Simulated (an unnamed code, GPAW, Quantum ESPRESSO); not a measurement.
# Monolayer GeS: surface electronic structure, part 4 of 9

Wanted: the bands by layer, the work function or ionisation potential, and valence spectra of monolayer GeS.

unnamed code, Quantum ESPRESSO 7.5 and GPAW 26.7.0; DFT, LDA, plane-wave PAW, default files, scalar-relativistic (the session's first sound run).

So far, gap on the k-mesh (eV): step 2 (the crystal that the slab is cut from) 0.491.

### 5. The same cell in Quantum ESPRESSO

This step: DFT, LDA, plane waves, ultrasoft GBRV pseudopotentials, scalar-relativistic (Quantum ESPRESSO 7.5).

The main run's cell is run in Quantum ESPRESSO, with other potentials, to see which digits hang on the program.

File scf.in:

```
&control
  calculation = 'scf'
  prefix = 'pes'
  outdir = './tmp'
  pseudo_dir = './pp'
  tprnfor = .true.
/
&system
  ibrav = 0
  nat = 4
  ntyp = 2
  ecutwfc = 40.0
  ecutrho = 200.0
  occupations = 'smearing'
  nbnd = 28
  smearing = 'fd'
  degauss = 0.00147
/
&electrons
  conv_thr = 2.4e-08
  mixing_beta = 0.3
  electron_maxstep = 120
  mixing_mode = 'local-TF'
/
ATOMIC_SPECIES
Ge 72.6300 ge_lda_v1.4.uspp.F.UPF
S 32.0600 s_lda_v1.4.uspp.F.UPF
CELL_PARAMETERS angstrom
 3.861750710 0.000000000 0.000000000
 0.000000000 3.868237908 0.000000000
 0.000000000 0.000000000 17.470352910
ATOMIC_POSITIONS crystal
Ge 0.750000000 0.500000000 0.566594817
S 0.250000000 0.000000000 0.566595475
S 0.750000000 0.500000000 0.433404525
Ge 0.250000000 0.000000000 0.433405183
K_POINTS automatic
8 8 1 0 0 0
```

On the command line:

```
OMP_NUM_THREADS=1 mpirun -n 4 pw.x -nk 4 -in scf.in > scf.out
```

The log of the run:

```text
Program PWSCF v.7.5 starts

     This program is part of the open-source Quantum ESPRESSO suite
     for quantum simulation of materials; please cite
         "P. Giannozzi et al., J. Phys.:Condens. Matter 21 395502 (2009);
         "P. Giannozzi et al., J. Phys.:Condens. Matter 29 465901 (2017);
         "P. Giannozzi et al., J. Chem. Phys. 152 154105 (2020);
          URL
     in publications or presentations arising from this work. More details at

     Parallel version (MPI & OpenMP), running on       4 processor cores
     Number of MPI processes:                 4
     Threads/MPI process:                     1

     MPI processes distributed on     1 nodes
     932068 MiB available memory on the printing compute node when the environment starts

     Current dimensions of program PWSCF are:
     Max number of different atomic species (ntypx) = 10
     Max number of k-points (npk) =  40000
     Max angular momentum in pseudopotentials (lmaxx) =  4
     Message from routine setup:
     using ibrav=0 with symmetry is DISCOURAGED, use correct ibrav instead

     K-points division:     npool     =       4
     Subspace diagonalization in iterative solution of the eigenvalue problem:
     a serial algorithm will be used

     G-vector sticks info
     --------------------
     sticks:   dense  smooth     PW     G-vecs:    dense   smooth      PW
     Sum         853     673    205                84141    60169    9845

     Using Slab Decomposition

     bravais-lattice index     =            0
     lattice parameter (alat)  =       7.2977  a.u.
     unit-cell volume          =    1761.1473 (a.u.)^3
     number of atoms/cell      =            4
     number of atomic types    =            2
     number of electrons       =        40.00
     number of Kohn-Sham states=           28
     kinetic-energy cutoff     =      40.0000  Ry
     charge density cutoff     =     200.0000  Ry
     scf convergence threshold =      2.4E-08
     mixing beta               =       0.3000
     number of iterations used =            8  local-TF  mixing
     Exchange-correlation=  SLA  PZ   NOGX NOGC
                           (   1   1   0   0   0   0   0)

     celldm(1)=   7.297651  celldm(2)=   0.000000  celldm(3)=   0.000000
     celldm(4)=   0.000000  celldm(5)=   0.000000  celldm(6)=   0.000000

     crystal axes: (cart. coord. in units of alat)
               a(1) = (   1.000000   0.000000   0.000000 )
               a(2) = (   0.000000   1.001680   0.000000 )
               a(3) = (   0.000000   0.000000   4.523946 )

     reciprocal axes: (cart. coord. in units 2 pi/alat)
               b(1) = (  1.000000  0.000000  0.000000 )
               b(2) = (  0.000000  0.998323  0.000000 )
               b(3) = (  0.000000  0.000000  0.221046 )

     PseudoPot. # 1 for Ge read from file:
     ./pp/ge_lda_v1.4.uspp.F.UPF
     Pseudo is Ultrasoft + core correction, Zval = 14.0
     Generated by new atomic code, or converted to UPF format
     Using radial grid of  873 points,  6 beta functions with:
                l(1) =   0
                l(2) =   0
                l(3) =   1
                l(4) =   1
                l(5) =   2
                l(6) =   2
     Q(r) pseudized with  8 coefficients,  rinner =    1.400   1.400   1.400
                                                       1.400   1.400

     PseudoPot. # 2 for S  read from file:
     ./pp/s_lda_v1.4.uspp.F.UPF
     Pseudo is Ultrasoft + core correction, Zval =  6.0
     Generated by new atomic code, or converted to UPF format
     Using radial grid of  907 points,  6 beta functions with:
                l(1) =   0
                l(2) =   0
                l(3) =   1
                l(4) =   1
                l(5) =   2
                l(6) =   2
     Q(r) pseudized with  8 coefficients,  rinner =    1.300   1.300   1.300
                                                       1.300   1.300

     atomic species   valence    mass     pseudopotential
     Ge               14.00    72.63000     Ge( 1.00)
     S                 6.00    32.06000     S ( 1.00)

      8 Sym. Ops., with inversion, found ( 6 have fractional translation)

   Cartesian axes

     site n.     atom                  positions (alat units)
         1        Ge     tau(   1) = (   0.7500000   0.5008399   2.5632445  )
         2        S      tau(   2) = (   0.2500000   0.0000000   2.5632475  )
         3        S      tau(   3) = (   0.7500000   0.5008399   1.9606988  )
         4        Ge     tau(   4) = (   0.2500000   0.0000000   1.9607018  )

     number of k points=    25  Fermi-Dirac smearing, width (Ry)=  0.0015
                       cart. coord. in units 2pi/alat
        k(    1) = (   0.0000000   0.0000000   0.0000000), wk =   0.0312500
        k(    2) = (   0.0000000   0.1247904   0.0000000), wk =   0.0625000
        k(    3) = (   0.0000000   0.2495807   0.0000000), wk =   0.0625000
        k(    4) = (   0.0000000   0.3743711   0.0000000), wk =   0.0625000
        k(    5) = (   0.0000000  -0.4991615   0.0000000), wk =   0.0312500
        k(    6) = (   0.1250000   0.0000000   0.0000000), wk =   0.0625000
        k(    7) = (   0.1250000   0.1247904   0.0000000), wk =   0.1250000
        k(    8) = (   0.1250000   0.2495807   0.0000000), wk =   0.1250000
        k(    9) = (   0.1250000   0.3743711   0.0000000), wk =   0.1250000
        k(   10) = (   0.1250000  -0.4991615   0.0000000), wk =   0.0625000
        k(   11) = (   0.2500000   0.0000000   0.0000000), wk =   0.0625000
        k(   12) = (   0.2500000   0.1247904   0.0000000), wk =   0.1250000
        k(   13) = (   0.2500000   0.2495807   0.0000000), wk =   0.1250000
        k(   14) = (   0.2500000   0.3743711   0.0000000), wk =   0.1250000
        k(   15) = (   0.2500000  -0.4991615   0.0000000), wk =   0.0625000
        k(   16) = (   0.3750000   0.0000000   0.0000000), wk =   0.0625000
        k(   17) = (   0.3750000   0.1247904   0.0000000), wk =   0.1250000
        k(   18) = (   0.3750000   0.2495807   0.0000000), wk =   0.1250000
        k(   19) = (   0.3750000   0.3743711   0.0000000), wk =   0.1250000
        k(   20) = (   0.3750000  -0.4991615   0.0000000), wk =   0.0625000
        k(   21) = (  -0.5000000   0.0000000   0.0000000), wk =   0.0312500
        k(   22) = (  -0.5000000   0.1247904   0.0000000), wk =   0.0625000
        k(   23) = (  -0.5000000   0.2495807   0.0000000), wk =   0.0625000
        k(   24) = (  -0.5000000   0.3743711   0.0000000), wk =   0.0625000
        k(   25) = (  -0.5000000  -0.4991615   0.0000000), wk =   0.0312500

[...]

     total energy              =    -474.39817583 Ry
     estimated scf accuracy    <       0.00003483 Ry

     iteration # 10     ecut=    40.00 Ry     beta= 0.30
     Davidson diagonalization with overlap
     ethr =  8.71E-08,  avg # of iterations =  7.0

     negative rho (up, down):  1.583E-04 0.000E+00

     total energy              =    -474.39818012 Ry
     estimated scf accuracy    <       0.00000097 Ry

     iteration # 11     ecut=    40.00 Ry     beta= 0.30
     Davidson diagonalization with overlap
     ethr =  2.43E-09,  avg # of iterations =  4.1

     negative rho (up, down):  5.216E-05 0.000E+00

     total energy              =    -474.39818162 Ry
     estimated scf accuracy    <       0.00000034 Ry

     iteration # 12     ecut=    40.00 Ry     beta= 0.30
     Davidson diagonalization with overlap
     ethr =  8.39E-10,  avg # of iterations =  2.5

     negative rho (up, down):  7.069E-05 0.000E+00

     total energy              =    -474.39818164 Ry
     estimated scf accuracy    <       0.00000007 Ry

     iteration # 13     ecut=    40.00 Ry     beta= 0.30
     Davidson diagonalization with overlap
     ethr =  1.71E-10,  avg # of iterations =  2.6

     negative rho (up, down):  6.580E-05 0.000E+00

     End of self-consistent calculation

          k = 0.0000 0.0000 0.0000 (  7579 PWs)   bands (ev):

   -25.5568 -25.5563 -25.5509 -25.5497 -25.5452 -25.5264 -25.5202 -25.5202
   -25.5086 -25.5085 -15.5024 -13.3945  -8.4752  -6.4784  -4.8919  -4.8647
    -4.8450  -3.0607  -3.0441  -1.6307   0.7211   2.5636   3.2145   3.5647
     3.5687   4.2295   4.2352   5.0025

          k = 0.0000 0.1248 0.0000 (  7549 PWs)   bands (ev):

   -25.5572 -25.5554 -25.5507 -25.5503 -25.5440 -25.5267 -25.5200 -25.5195
   -25.5092 -25.5089 -15.3917 -13.3688  -8.7941  -6.7800  -5.0777  -4.7124
    -4.6157  -2.9566  -2.5506  -1.7107   0.7775   2.6837   2.7874   2.9549
     3.3860   4.3044   4.3636   4.3799

          k = 0.0000 0.2496 0.0000 (  7513 PWs)   bands (ev):

   -25.5580 -25.5532 -25.5531 -25.5491 -25.5406 -25.5274 -25.5194 -25.5178
   -25.5112 -25.5097 -15.0705 -13.3598  -9.3789  -7.6376  -4.9914  -4.3267
    -4.1012  -2.7543  -1.9595  -1.6575   1.0248   1.2854   1.5216   2.9710
     2.9726   3.7740   4.3397   4.7578

          k = 0.0000 0.3744 0.0000 (  7502 PWs)   bands (ev):

   -25.5585 -25.5559 -25.5507 -25.5484 -25.5361 -25.5291 -25.5181 -25.5155
   -25.5137 -25.5112 -14.5786 -13.5475  -9.6566  -8.6109  -4.5761  -3.7624
    -3.7350  -2.6848  -2.0863  -0.9654   0.2273   0.7095   1.5451   1.7059
     1.9032   3.2901   4.6384   5.4068

          k = 0.0000-0.4992 0.0000 (  7494 PWs)   bands (ev):

   -25.5579 -25.5579 -25.5490 -25.5490 -25.5319 -25.5319 -25.5162 -25.5162
   -25.5132 -25.5132 -14.0103 -14.0103  -9.3620  -9.3620  -4.0469  -4.0469
    -3.0761  -3.0761  -1.5337  -1.5337   0.7660   0.7660   0.8274   0.8274
     2.3487   2.3487   5.5448   5.5449

          k = 0.1250 0.0000 0.0000 (  7547 PWs)   bands (ev):

   -25.5572 -25.5554 -25.5507 -25.5503 -25.5440 -25.5267 -25.5200 -25.5195
[...]
3.3863   4.3054   4.3642   4.3804

          k = 0.1250 0.1248 0.0000 (  7549 PWs)   bands (ev):

[...]
3.4209   3.5068   4.4461   4.9618

          k = 0.1250 0.2496 0.0000 (  7545 PWs)   bands (ev):

[...]
3.8668   3.9483   4.3435   4.9096

          k = 0.1250 0.3744 0.0000 (  7515 PWs)   bands (ev):

[...]
3.3883   3.4385   4.7735   5.4257

          k = 0.1250-0.4992 0.0000 (  7510 PWs)   bands (ev):

[...]
2.6503   2.6503   5.5291   5.5292

          k = 0.2500 0.0000 0.0000 (  7517 PWs)   bands (ev):

[...]
2.9658   3.7759   4.3443   4.7606

          k = 0.2500 0.1248 0.0000 (  7540 PWs)   bands (ev):

[...]
3.8682   3.9497   4.3464   4.9119

          k = 0.2500 0.2496 0.0000 (  7535 PWs)   bands (ev):

[...]
3.7543   4.5125   4.5621   5.1645

          k = 0.2500 0.3744 0.0000 (  7507 PWs)   bands (ev):

[...]
3.7563   4.5086   5.0569   5.0941

          k = 0.2500-0.4992 0.0000 (  7558 PWs)   bands (ev):

[...]
4.1265   4.1265   5.0492   5.0492

          k = 0.3750 0.0000 0.0000 (  7526 PWs)   bands (ev):

[...]
1.8882   3.2959   4.6428   5.4109

          k = 0.3750 0.1248 0.0000 (  7523 PWs)   bands (ev):

[...]
3.3919   3.4274   4.7773   5.4267

          k = 0.3750 0.2496 0.0000 (  7511 PWs)   bands (ev):

[...]
3.7549   4.5045   5.0528   5.0958

          k = 0.3750 0.3744 0.0000 (  7498 PWs)   bands (ev):

[...]
4.1507   4.2958   4.9759   5.6701

          k = 0.3750-0.4992 0.0000 (  7532 PWs)   bands (ev):

[...]
4.1852   4.1852   5.4838   5.4838

          k =-0.5000 0.0000 0.0000 (  7494 PWs)   bands (ev):

[...]
2.3538   2.3538   5.5504   5.5504

          k =-0.5000 0.1248 0.0000 (  7502 PWs)   bands (ev):

[...]
2.6454   2.6454   5.5316   5.5317

          k =-0.5000 0.2496 0.0000 (  7558 PWs)   bands (ev):

[...]
-25.5100 -25.5100 -13.7806 -13.7806  -8.9113  -8.9113  -5.5772  -5.5772
    -3.8499  -3.8499  -2.8841  -2.8841   2.0680   2.0680   2.8665   2.8665
     4.1194   4.1194   5.0460   5.0460

          k =-0.5000 0.3744 0.0000 (  7520 PWs)   bands (ev):

   -25.5648 -25.5648 -25.5431 -25.5431 -25.5282 -25.5282 -25.5231 -25.5231
   -25.5088 -25.5088 -13.6009 -13.6009  -8.4432  -8.4432  -6.5644  -6.5644
    -4.4941  -4.4941  -3.2010  -3.2010   2.9376   2.9376   3.9079   3.9079
     4.1836   4.1836   5.4827   5.4827

          k =-0.5000-0.4992 0.0000 (  7484 PWs)   bands (ev):

   -25.5659 -25.5659 -25.5422 -25.5422 -25.5275 -25.5275 -25.5240 -25.5240
   -25.5084 -25.5084 -13.5203 -13.5203  -8.1319  -8.1319  -7.0130  -7.0130
    -4.8812  -4.8812  -3.1890  -3.1890   3.2508   3.2508   3.8439   3.8439
     4.4022   4.4022   5.9979   5.9979

     the Fermi energy is    -0.2948 ev

!    total energy              =    -474.39818167 Ry
     estimated scf accuracy    <          6.2E-09 Ry
     smearing contrib. (-TS)   =      -0.00000000 Ry
     internal energy E=F+TS    =    -474.39818167 Ry

     The total energy is F=E-TS. E is the sum of the following terms:
     one-electron contribution =   -1436.35043151 Ry
     hartree contribution      =     737.42596134 Ry
     xc contribution           =    -131.15015128 Ry
     ewald contribution        =     355.67643978 Ry

     convergence has been achieved in  13 iterations

     negative rho (up, down):  6.580E-05 0.000E+00

     Forces acting on atoms (cartesian axes, Ry/au):

     atom    1 type  1   force =     0.00000000    0.00000000   -0.00014295
     atom    2 type  2   force =     0.00000000    0.00000000    0.00129878
     atom    3 type  2   force =     0.00000000    0.00000000   -0.00129878
     atom    4 type  1   force =     0.00000000    0.00000000    0.00014295

     Total force =     0.001848     Total SCF correction =     0.000241
     SCF correction compared to forces is large: reduce conv_thr to get better values

     XML data file, charge density, pseudopotentials, collected wavefunctions

     Called by init_run:

     Called by electrons:

     Called by c_bands:

     Called by *egterg:

     Called by h_psi:

     General routines

     Parallel routines

=------------------------------------------------------------------------------=
   JOB DONE.
=------------------------------------------------------------------------------=
```

Hardware: 4 MPI ranks of AMD EPYC 9R45 (Zen 5), shared host.

Numbers from this step:

* free energy: -6454.5161 eV
* Fermi energy: -0.2948 eV
* gap on the k-mesh: 1.176 eV

### 6. Quantum ESPRESSO: planar potential

pp.x writes the bare plus Hartree potential and average.x takes its planar mean, whose flat part in the vacuum is the vacuum level.

File pp.in:

```
&inputpp
  prefix = 'pes'
  outdir = './tmp'
  filplot = 'v.dat'
  plot_num = 11
/
```

File average.in:

```
1
v.dat
1.0
400
3
3.779
```

On the command line:

```
OMP_NUM_THREADS=1 pp.x -in pp.in > pp.out
OMP_NUM_THREADS=1 average.x < average.in > average.out
```

The log of the run:

```text
[banner, memory and clock lines left out]
Program POST-PROC v.7.5 starts

          URL

     ./tmp/pes.save/

     IMPORTANT: XC functional enforced from input :
     Exchange-correlation= PZ
                           (   1   1   0   0   0   0   0)
     Any further DFT definition will be discarded
     Please, verify this is what you really want

     G-vector sticks info

     negative rho (up, down):  6.580E-05 0.000E+00

     Calling punch_plot, plot_num =  11
     Writing data to file  v.dat
     Message from routine chdens:
     namelist plot not found or invalid, exiting
```

Numbers from this step:

| Item | Value |
| --- | --- |
| ionisation potential, upper face | 4.793 eV |
| upper vacuum level less the lowest empty level (Kohn–Sham affinity) | 3.616 eV |
| ionisation potential, lower face | 4.793 eV |

From the valence-band maximum. Planar mean, electrostatic potential against z:

z (Å), planar mean, electrostatic potential (eV) and a bar from the least value:
```
      0.0        4.8 ##############################
      0.5        4.8 ##############################
      1.0        4.8 ##############################
      1.5        4.8 ##############################
      2.0        4.8 ##############################
      2.5        4.8 ##############################
      3.0        4.8 ##############################
      3.5        4.8 ##############################
      4.0        4.8 ##############################
      4.5        4.8 ##############################
      5.0        4.8 ##############################
      5.5        4.7 ##############################
      6.0        4.3 #############################
      6.5        2.5 ##########################
      7.0       -5.0 ###############
      7.5      -14.2 
      8.0       -9.1 ########
      8.5        0.3 #######################
      9.0        0.0 ######################
      9.5       -9.8 #######
     10.0      -14.1 
     10.5       -4.3 ################
     11.0        2.7 ###########################
     11.5        4.4 #############################
     12.0        4.7 ##############################
     12.5        4.8 ##############################
     13.0        4.8 ##############################
     13.5        4.8 ##############################
     14.0        4.8 ##############################
     14.5        4.8 ##############################
     15.0        4.8 ##############################
     15.5        4.8 ##############################
     16.0        4.8 ##############################
     16.5        4.8 ##############################
     17.0        4.8 ##############################
```

(Continued in part 5 of 9.)

[Logs are printed without paths, hosts, clocks, repeated set-up lines and the standing remarks that a program may print on its own settings, such as how far it seeks lower states.]

[Hosts, paths, dates, database ids (printed as entryN), source tags and the programs' standing remarks are cut or masked in the printed files.]

[Maps of the electrostatic potential energy from the unnamed code leave out the sawtooth potential of an applied field or a dipole correction, so their vacuum need not be flat; work functions include it.]
